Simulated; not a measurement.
**Si3N4 (P6_3/m): Ta_Si, q = −1**

Aim: the structure, spin and electronic states of Ta_Si in Si3N4 (P6_3/m) with charge −1. The model is a cell of 126 host atoms with 1 Si taken out and 1 Ta put in.

Method: plane-wave PAW DFT, PBEsol; relaxation and single points of a defect supercell at fixed charge in a uniform background.

### Step 1. Set-up

The cell holds 126 atoms: 53 Si, 72 N and 1 Ta. Its edges and angles: a = 13.206 Å, b = 13.206 Å, c = 8.731 Å, α = 90.0°, β = 90.0°, γ = 120.0°. It derives from Si3N4 (space group P6_3/m). Nearest the centre at fractional (0.353, 0.473, 0.583): Ta44 at 0.00 Å, N62 at 1.73 Å, N113 at 1.74 Å, N71 at 1.74 Å, N67 at 1.74 Å, Si86 at 2.91 Å, Si2 at 2.91 Å, Si56 at 3.00 Å. The cell carries charge −1.

The host's dielectric constants go in as inputs: (4.29, 4.29, 4.37) for the electrons alone, (8.29, 8.29, 8.25) with the ions, from a response run on this crystal (DFPT, PBEsol) at that run's own cell.

The cell's shortest repeat is 8.7 Å.

### Step 2. Relaxing the atoms, PBEsol

Random displacements of about 0.05 Å break the site symmetry at the start, so that the relaxation can reach a distorted minimum if there is one. Forces are taken at one point at (¼, ¼, ¼). The cell holds 1 electron more than the neutral one, with a uniform background that keeps it neutral on the whole.

File qm1.relax/input.yaml:

```yaml
crystal:
  lattice:
    - [11.43668588, 6.60297367, 0.0]
    - [-11.43668588, 6.60297367, 0.0]
    - [0.0, 0.0, 2.91025578]
  atoms:
    - { symbol: Si, position: [0.01950046, 0.80655545, 0.75] }
    - { symbol: Si, position: [0.3528338, 0.47322211, 0.75] }
    - { symbol: Si, position: [0.68616713, 0.13988878, 0.75] }
    - { symbol: Si, position: [0.21294502, 0.01950046, 0.25] }
    - { symbol: Si, position: [0.54627835, 0.68616713, 0.25] }
    - { symbol: Si, position: [0.87961168, 0.3528338, 0.25] }
    - { symbol: Si, position: [0.13988878, 0.45372165, 0.25] }
    - { symbol: Si, position: [0.47322211, 0.12038832, 0.25] }
    - { symbol: Si, position: [0.80655545, 0.78705498, 0.25] }
    - { symbol: Si, position: [0.19344455, 0.21294502, 0.75] }
    - { symbol: Si, position: [0.52677789, 0.87961168, 0.75] }
    - { symbol: Si, position: [0.86011122, 0.54627835, 0.75] }
    - { symbol: Si, position: [0.12038832, 0.6471662, 0.75] }
    - { symbol: Si, position: [0.45372165, 0.31383287, 0.75] }
    - { symbol: Si, position: [0.78705498, 0.98049954, 0.75] }
    - { symbol: Si, position: [0.31383287, 0.86011122, 0.25] }
    - { symbol: Si, position: [0.6471662, 0.52677789, 0.25] }
    - { symbol: Si, position: [0.98049954, 0.19344455, 0.25] }
    - { symbol: "N", position: [0.0, 0.66666667, 0.75] }
    - { symbol: "N", position: [0.33333333, 0.33333333, 0.75] }
    - { symbol: "N", position: [0.66666667, 0.0, 0.75] }
    - { symbol: "N", position: [0.0, 0.33333333, 0.25] }
    - { symbol: "N", position: [0.33333333, 0.0, 0.25] }
    - { symbol: "N", position: [0.66666667, 0.66666667, 0.25] }
    - { symbol: "N", position: [0.21345843, 0.45653274, 0.75] }
    - { symbol: "N", position: [0.54679176, 0.12319941, 0.75] }
    - { symbol: "N", position: [0.8801251, 0.78986608, 0.75] }
    - { symbol: "N", position: [0.09025902, 0.8801251, 0.25] }
    - { symbol: "N", position: [0.42359235, 0.54679176, 0.25] }
    - { symbol: "N", position: [0.75692569, 0.21345843, 0.25] }
    - { symbol: "N", position: [0.12319941, 0.57640765, 0.25] }
    - { symbol: "N", position: [0.45653274, 0.24307431, 0.25] }
    - { symbol: "N", position: [0.78986608, 0.90974098, 0.25] }
    - { symbol: "N", position: [0.21013392, 0.09025902, 0.75] }
    - { symbol: "N", position: [0.54346726, 0.75692569, 0.75] }
    - { symbol: "N", position: [0.87680059, 0.42359235, 0.75] }
    - { symbol: "N", position: [0.1198749, 0.21013392, 0.25] }
    - { symbol: "N", position: [0.45320824, 0.87680059, 0.25] }
    - { symbol: "N", position: [0.78654157, 0.54346726, 0.25] }
    - { symbol: "N", position: [0.24307431, 0.78654157, 0.75] }
    - { symbol: "N", position: [0.57640765, 0.45320824, 0.75] }
    - { symbol: "N", position: [0.90974098, 0.1198749, 0.75] }
  supercell: [1, 1, 3]
  defects: [{ substitution: { at: 43, symbol: Ta } }]
total_charge: -1
basis:
  ecutwfc: 420
  xc_grid: 2
hamiltonian:
  xc: pbesol
  pseudopotentials: { kind: paw, paw: { folder: soft_1 }, xc_functional: pbe }
kpoints:
  mp_grid: { grid: [1, 1, 1], shift: [0.25, 0.25, 0.25] }
scf:
  occupations: { method: fixed }
  max_iter: 60
output:
  forces: true
  charged_corrections: { epsilon: [4.29, 4.29, 4.37], static_epsilon: [8.29, 8.29, 8.25] }
relax:
  f_tol: 0.02
  max_steps: 80
  random_displacement: { amplitude: 0.05, seed: 4676 }
checkpoint:
  write: "../qm1.relax.run"
  compress: false
  write_wavefunctions: true
  write_every: 100000
```

Run with:

```sh
dft run input.yaml --threads 4 --pin off --max-ram 15073MiB --backend cpu --events-out ev --progress --plain --runs-dir out
```

Numbers of over 12 decimals in the logs are rounded to 6 here.

Log:

```text
[... repeated set-up lines and file paths are left out, and long positions are rounded to six places ...]
Engine: dft, aarch64-unknown-linux-gnu
Pseudopotentials: kind: paw
Pseudopotential: Si, paw, valence charge 4, recommended cutoff 420 eV (normal), soft_1/Si.paw
Pseudopotential: N, paw, valence charge 5, recommended cutoff 420 eV (normal), soft_1/N.paw
Pseudopotential: Ta, paw, valence charge 13, recommended cutoff 420 eV (normal), soft_1/Ta.paw
Functional definition: PBEsol
  exchange = pbesol_x
  correlation = pbesol_c
Crystal: 126 atoms, lattice volume = 1318.628 Å³
Basis set: ecut = 420 eV, 25805 PW (Γ), exchange–correlation on 180×180×120 points (8 copies of the dense FFT grid, shifted against one another)
Bands: 419, of which v1, the nominal top of the filled ones, is band 293 counted from 1 (292 counted from 0)
Symmetry: 1 space group operations
k-points: 1
Non-local potential: Si, projectors of the file, l = 0: 2, l = 1: 2, l = 2: 1
Non-local potential: N, projectors of the file, l = 0: 2, l = 1: 2, l = 2: 1
Non-local potential: Ta, projectors of the file, l = 0: 3, l = 1: 2, l = 2: 2, l = 3: 1
PAW form: soft (Blöchl's): semilocal exchange-correlation on the pseudo side does not see the compensation charge
PAW frozen core: Si, regenerated for the run's functional, and the local potential with it (the file was generated under x = pbe(κ = 0.804, μ = 0.219515), c = pbe(β = 0.066725))
PAW frozen core: N, regenerated for the run's functional, and the local potential with it (the file was generated under x = pbe(κ = 0.804, μ = 0.219515), c = pbe(β = 0.066725))
PAW frozen core: Ta, regenerated for the run's functional, and the local potential with it (the file was generated under x = pbe(κ = 0.804, μ = 0.219515), c = pbe(β = 0.066725))
PAW one-centre angular grid: Si, 110 points (default); XC on 64 Gauss nodes
PAW one-centre angular grid: N, 110 points (default); XC on 64 Gauss nodes
PAW one-centre angular grid: Ta, 590 points (default); XC on 64 Gauss nodes
Initial density: superposition of atomic densities (chi_scale 0.1, normalization cell, long waves kept (reshape's long-wave potential 0.38 eV rms))
Initial wavefunctions: pseudopotential atomic-orbital guess
Functional: x = pbesol(κ = 0.804, μ = 0.123457), c = pbesol(β = 0.046)
SCF iter   1: F=—  HF=-70227.424217 eV  |F-HF|=—  |Δ(HF+E_count)|=         —  Δρ=1.47e-1  dr2=3.24e2  ethr=3.10e-3  ⟨swp⟩=6.0  Hψ=1656  notcnv=0  defer=124
preconditioner: auto → Resta (q_TF=auto, 2.383 Å⁻¹)  ε∞=3.6  [insulator: Δε(μ)=0.661 eV  Ē_g=15.228 eV  n_scr=282 (ndim 8)  ℏωp=24.6 eV  f_vac=0.010  ε∞_Penn≈3.6]
SCF iter   2: F=—  HF=-70130.514890 eV  |F-HF|=—  |Δ(HF+E_count)|=    9.69e1  Δρ=4.83e-2  dr2=1.96e1  ethr=3.10e-3  ⟨swp⟩=5.0  Hψ=951  notcnv=0  defer=122
SCF iter   3: F=—  HF=-70126.772372 eV  |F-HF|=—  |Δ(HF+E_count)|=    3.74e0  Δρ=2.35e-2  dr2=4.34e0  ethr=3.10e-3  ⟨swp⟩=3.0  Hψ=436  notcnv=0  defer=124
SCF iter   4: F=—  HF=-70126.762731 eV  |F-HF|=—  |Δ(HF+E_count)|=   9.64e-3  Δρ=9.58e-3  dr2=4.27e0  ethr=7.41e-4  ⟨swp⟩=4.0  Hψ=729  notcnv=0  defer=124
SCF iter   5: F=—  HF=-70126.124669 eV  |F-HF|=—  |Δ(HF+E_count)|=   6.38e-1  Δρ=2.08e-3  dr2=1.57e-1  ethr=7.29e-4  ⟨swp⟩=4.0  Hψ=445  notcnv=0  defer=122
SCF iter   6: F=—  HF=-70126.134433 eV  |F-HF|=—  |Δ(HF+E_count)|=   9.76e-3  Δρ=1.11e-3  dr2=2.29e-2  ethr=2.67e-5  ⟨swp⟩=4.0  Hψ=496  notcnv=0  defer=124
SCF iter   7: F=—  HF=-70126.151253 eV  |F-HF|=—  |Δ(HF+E_count)|=   1.68e-2  Δρ=5.19e-4  dr2=5.94e-3  ethr=3.92e-6  ⟨swp⟩=3.0  Hψ=528  notcnv=0  defer=124
SCF iter   8: F=—  HF=-70126.151785 eV  |F-HF|=—  |Δ(HF+E_count)|=   5.31e-4  Δρ=1.86e-4  dr2=8.61e-4  ethr=1.01e-6  ⟨swp⟩=2.0  Hψ=641  notcnv=0  defer=124
SCF iter   9: F=—  HF=-70126.152337 eV  |F-HF|=—  |Δ(HF+E_count)|=   5.53e-4  Δρ=6.92e-5  dr2=1.38e-4  ethr=1.47e-7  ⟨swp⟩=3.0  Hψ=525  notcnv=0  defer=124
SCF iter  10: F=—  HF=-70126.152465 eV  |F-HF|=—  |Δ(HF+E_count)|=   1.28e-4  Δρ=4.44e-5  dr2=5.17e-5  ethr=2.36e-8  ⟨swp⟩=3.0  Hψ=536  notcnv=0  defer=124
SCF iter  11: F=-70126.152471 eV  HF=-70126.152471 eV  |F-HF|=3.23e-7  |Δ(HF+E_count)|=   5.84e-6  Δρ=1.39e-5  dr2=5.06e-6  ethr=1.71e-9  ⟨swp⟩=4.0  Hψ=1501  notcnv=0
SCF 1 converged in 11 iterations: F = -70126.152471 eV  dr2 = 5.06e-6
  greatest PAW one-centre occupation: 0.999 electrons in one spin orbital (limit 2), on the Ta atom at site 43 (counted from 0), in its partial waves of l = 0
relax step   1: F+E_penalty+E_count = -70126.15247086 eV  Δ(F+E_penalty+E_count) = +0.000e0 eV  max|allowed force component| = 8.767e0 eV/Å  Δτ_max = 0.0000 Å  (11 SCF iters, dr2 threshold 1.00e-5 eV, accepted)
[... the SCF cycles and remarks between the steps are left out from here to the last step ...]
relax step   2: F+E_penalty+E_count = -70132.64606849 eV  Δ(F+E_penalty+E_count) = -6.494e0 eV  max|allowed force component| = 3.444e0 eV/Å  Δτ_max = 0.1614 Å  (7 SCF iters, dr2 threshold 1.00e-4 eV, accepted)
relax step   3: F+E_penalty+E_count = -70135.10178876 eV  Δ(F+E_penalty+E_count) = -2.456e0 eV  max|allowed force component| = 1.546e0 eV/Å  Δτ_max = 0.2000 Å  (11 SCF iters, dr2 threshold 1.00e-4 eV, accepted)
relax step   4: F+E_penalty+E_count = -70135.44552559 eV  Δ(F+E_penalty+E_count) = -3.437e-1 eV  max|allowed force component| = 2.396e0 eV/Å  Δτ_max = 0.2000 Å  (6 SCF iters, dr2 threshold 1.00e-4 eV, accepted)
relax step   5: F+E_penalty+E_count = -70135.68882129 eV  Δ(F+E_penalty+E_count) = -2.433e-1 eV  max|allowed force component| = 6.907e-1 eV/Å  Δτ_max = 0.0948 Å  (5 SCF iters, dr2 threshold 1.00e-4 eV, accepted)
relax step   6: F+E_penalty+E_count = -70135.69776593 eV  Δ(F+E_penalty+E_count) = -8.945e-3 eV  max|allowed force component| = 8.528e-1 eV/Å  Δτ_max = 0.2000 Å  (6 SCF iters, dr2 threshold 3.96e-5 eV, accepted)
relax step   7: F+E_penalty+E_count = -70135.81019779 eV  Δ(F+E_penalty+E_count) = -1.124e-1 eV  max|allowed force component| = 2.718e-1 eV/Å  Δτ_max = 0.2000 Å  (6 SCF iters, dr2 threshold 6.04e-5 eV, accepted)
relax step   8: F+E_penalty+E_count = -70135.81003586 eV  Δ(F+E_penalty+E_count) = +1.619e-4 eV  max|allowed force component| = 1.843e-1 eV/Å  Δτ_max = 0.0582 Å  (6 SCF iters, dr2 threshold 7.50e-6 eV, rejected (line search))
relax step   9: F+E_penalty+E_count = -70135.81019945 eV  Δ(F+E_penalty+E_count) = -1.661e-6 eV  max|allowed force component| = 2.719e-1 eV/Å  Δτ_max = 0.0000 Å  (8 SCF iters, accepted)
relax step  10: F+E_penalty+E_count = -70135.80991963 eV  Δ(F+E_penalty+E_count) = +2.798e-4 eV  max|allowed force component| = 1.846e-1 eV/Å  Δτ_max = 0.0581 Å  (6 SCF iters, dr2 threshold 7.51e-6 eV, rejected (line search))
relax step  11: F+E_penalty+E_count = -70135.82339495 eV  Δ(F+E_penalty+E_count) = -1.320e-2 eV  max|allowed force component| = 1.382e-1 eV/Å  Δτ_max = 0.0290 Å  (8 SCF iters, accepted)
relax step  12: F+E_penalty+E_count = -70135.82495811 eV  Δ(F+E_penalty+E_count) = -1.563e-3 eV  max|allowed force component| = 6.487e-2 eV/Å  Δτ_max = 0.0162 Å  (5 SCF iters, dr2 threshold 4.94e-6 eV, accepted)
relax step  13: F+E_penalty+E_count = -70135.82521906 eV  Δ(F+E_penalty+E_count) = -2.609e-4 eV  max|allowed force component| = 7.500e-3 eV/Å  Δτ_max = 0.0033 Å  (4 SCF iters, dr2 threshold 9.27e-7 eV, accepted)
iter 1 solved again at ethr=7.83e-11 eV; its pass at ethr=3.10e-3 eV (dr2=4.59e-7 eV) is discarded
SCF iter   1: F=—  HF=-70135.825475 eV  |F-HF|=—  |Δ(HF+E_count)|=         —  Δρ=6.42e-6  dr2=4.60e-7  ethr=7.83e-11  ⟨swp⟩=1.0  Hψ=935  notcnv=0  defer=121
SCF iter   2: F=—  HF=-70135.825219 eV  |F-HF|=—  |Δ(HF+E_count)|=   2.56e-4  Δρ=3.51e-6  dr2=1.38e-7  ethr=7.83e-11  ⟨swp⟩=2.0  Hψ=589  notcnv=0  defer=121
SCF iter   3: F=-70135.825219 eV  HF=-70135.825219 eV  |F-HF|=1.83e-8  |Δ(HF+E_count)|=   1.74e-8  Δρ=1.48e-6  dr2=3.98e-8  ethr=1.71e-11  ⟨swp⟩=4.0  Hψ=1101  notcnv=0
SCF 14 converged in 3 iterations: F = -70135.825219 eV  dr2 = 3.98e-8
relax step  14: F+E_penalty+E_count = -70135.82521917 eV  Δ(F+E_penalty+E_count) = -1.077e-7 eV  max|allowed force component| = 7.560e-3 eV/Å  Δτ_max = 0.0000 Å  (3 SCF iters, accepted)
NSCF: frozen V_eff on 1 k-points
the band table was solved once a step of the walk had ended and its energy, with any forces and stress, was formed, with the checks that follow a solve (2193 applications of the Hamiltonian). They found nothing against the state; [...]
SCF converged after 3 iterations
Free energy (F): -70135.825219 eV
Harris-Foulkes:  -70135.825219 eV  (|F-HF|=1.83e-8)
Internal energy: -70135.825219 eV  (E = F + TS)
E sigma→0 (E₀):  -70135.825219 eV
Fermi energy:    10.953567 eV
--- Per-component energies (eV) ---
  E_band       = 336.723950
  E_kinetic    = 12335.479415
  E_local      = -19417.224917  (includes V_loc(G=0)·N_el)
  E_nonlocal   = 3650.389888
  E_hartree    = 6904.525169
  E_xc         = -7651.768478
  E_vxc        = -8336.345447  (∫ρ·V_xc dr)
  E_paw        = -43481.837957  (= ΣΔE_a)
  E_vpaw       = -1704.680625  (= ΣTr[D̂ρ^β])
  E_aug_tail   = 0.064734  (compensation charges beyond the density's cutoff)
  E_ewald      = -22479.362617
  E_core_change = 3.909545  (= ΣΔE_core)
  E_smearing   = -0.000000  (= −TS)
  E_closure    = -0.000000  (closes the sum)
  E_deformation_potential = -16.458729  (in the stress; not in F)
  Σ components = -70135.825219   (vs F -70135.825219, Δ=0.00e0)
--- Forces (eV/Å), atoms counted from 1 ---
  atom   1  Si     0.00021517    -0.00141222    -0.00037875
  atom   2  Si    -0.00126447    -0.00524001    -0.00150503
  [... 41 atoms left out ...]
  atom  44  Ta     0.00284885    -0.00336197     0.00202643
  [... 7 atoms left out ...]
  atom  52  Si    -0.00164024     0.00484144    -0.00018187
  [... 3 atoms left out ...]
  atom  56  Si    -0.00426038    -0.00247887     0.00138827
  [... 5 atoms left out ...]
  atom  62  N     -0.00358595    -0.00328191     0.00046757
  [... 4 atoms left out ...]
  atom  67  N      0.00296423     0.00755869     0.00027655
  [... 3 atoms left out ...]
  atom  71  N      0.00166503     0.00206187    -0.00258248
  [... 14 atoms left out ...]
  atom  86  Si     0.00002353    -0.00102832    -0.00137259
  [... 2 atoms left out ...]
  atom  89  Si    -0.00131519    -0.00361382     0.00010449
  [... 23 atoms left out ...]
  atom 113  N      0.00224579    -0.00203876     0.00194812
  [... 13 atoms left out ...]
  max |Σ_I F_I| component: 1.24e-4 eV/Å
--- Charged-cell corrections in eV (Makov–Payne, q = -1.000 e, ε = [8.290, 8.290, 8.250]) ---
  F (periodic)     = -70135.825219  (uncorrected; the corrections below are reported, never added to it)
  E_corr1          = +0.218289  (monopole, q²α_M/2ε̄L, of the cell on which ε is isotropic)
  F Makov-Payne    = -70135.606930  (F + E_corr1; no measured alignment; for a localised charge, not one spread in a band: unchecked)
  no potential alignment in this run, which stands beside a crystal: run the host's input off dft write-host-input, and read the two finished runs by dft place-levels (neither reads a slab, a wire or a sheet, whose cell leaves a vacuum)
--- Band table (eV) ---
  k-point 0: bands = ["-57.8479", "-24.8894", "-24.6890", "-24.2393", [... 411 left out ...] "17.2614", "17.2769", "17.3161", "17.3327"]
--- Relaxed structure (14 steps of the walk, 12 accepted, 0 SCFs on fresh bases) ---
  F+E_penalty+E_count = -70135.82521917 eV   max|allowed force component| = 7.560e-3 eV/Å
  atoms:
    - { symbol: Si, position: [0.018941, 0.805771, 0.249139] }
    - { symbol: Si, position: [0.347193, 0.471045, 0.239996] }
    [... 41 atoms left out ...]
    - { symbol: Ta, position: [0.385696, 0.485639, 0.583251] }
    [... 7 atoms left out ...]
    - { symbol: Si, position: [0.189682, 0.206627, 0.583253] }
    [... 3 atoms left out ...]
    - { symbol: Si, position: [0.454412, 0.307441, 0.583213] }
    [... 5 atoms left out ...]
    - { symbol: N, position: [0.331385, 0.315178, 0.583239] }
    [... 4 atoms left out ...]
    - { symbol: N, position: [0.216175, 0.461309, 0.583245] }
    [... 3 atoms left out ...]
    - { symbol: N, position: [0.425644, 0.556117, 0.383693] }
    [... 14 atoms left out ...]
    - { symbol: Si, position: [0.347188, 0.471042, 0.926512] }
    [... 2 atoms left out ...]
    - { symbol: Si, position: [0.547060, 0.685106, 0.739246] }
    [... 23 atoms left out ...]
    - { symbol: N, position: [0.425703, 0.556113, 0.782832] }
    [... 13 atoms left out ...]
```

Run time: 6.6 min. Hardware: 4 threads of Arm Neoverse V1, shared host; peak memory 3.2 GiB.

The steps of the relaxation:

```csv
step,energy less that of the first step (eV),largest force component (eV/Å)
1,0.0000,8.7672
2,-6.4936,3.4442
3,-8.9493,1.5458
4,-9.2931,2.3965
5,-9.5364,0.6907
6,-9.5453,0.8528
7,-9.6577,0.2718
8,-9.6576,0.1843
9,-9.6577,0.2719
10,-9.6574,0.1846
11,-9.6709,0.1382
12,-9.6725,0.0649
13,-9.6727,0.0075
14,-9.6727,0.0076
```

Relaxation steps 8, 10 were tried and not accepted.

The atoms that moved most (Å, from the sites as typed, ahead of the random displacement, the mean shift of all atoms taken out):

```csv
atom,dx,dy,dz,length
Ta44,0.237,0.296,0.000,0.379
N113,-0.079,0.072,0.287,0.307
N71,-0.080,0.072,-0.287,0.307
N62,0.188,-0.136,0.000,0.232
N83,-0.178,-0.052,0.000,0.186
N77,-0.080,0.103,0.000,0.130
N76,0.012,-0.109,0.000,0.110
Si86,-0.036,-0.055,0.087,0.109
```

The largest force component ends at 0.0076 eV/Å, within the tolerance of 0.02 eV/Å. The energy fell by 9.67 eV, counted from the randomly displaced start.

Neighbours of Ta44 at the end:

```csv
atom,distance (Å)
N71,1.921
N113,1.921
N62,1.992
N67,2.097
N83,2.572
Si47,2.778
Si89,2.779
Si56,2.915
```

[end of part 1 of 2]

[Logs are printed without paths, hosts, clocks, repeated set-up lines and the standing remarks that a program may print on its own settings, such as how far it seeks lower states.]

[Hosts, paths, dates, database ids (printed as entryN), source tags and the programs' standing remarks are cut or masked in the printed files.]

[A defect's name tells the site on which it was built; relaxed atoms can leave that site.]

[For some hosts the program warned that the k-mesh of the response run may be too coarse for force constants and the static dielectric constant; such warnings are not shown here.]
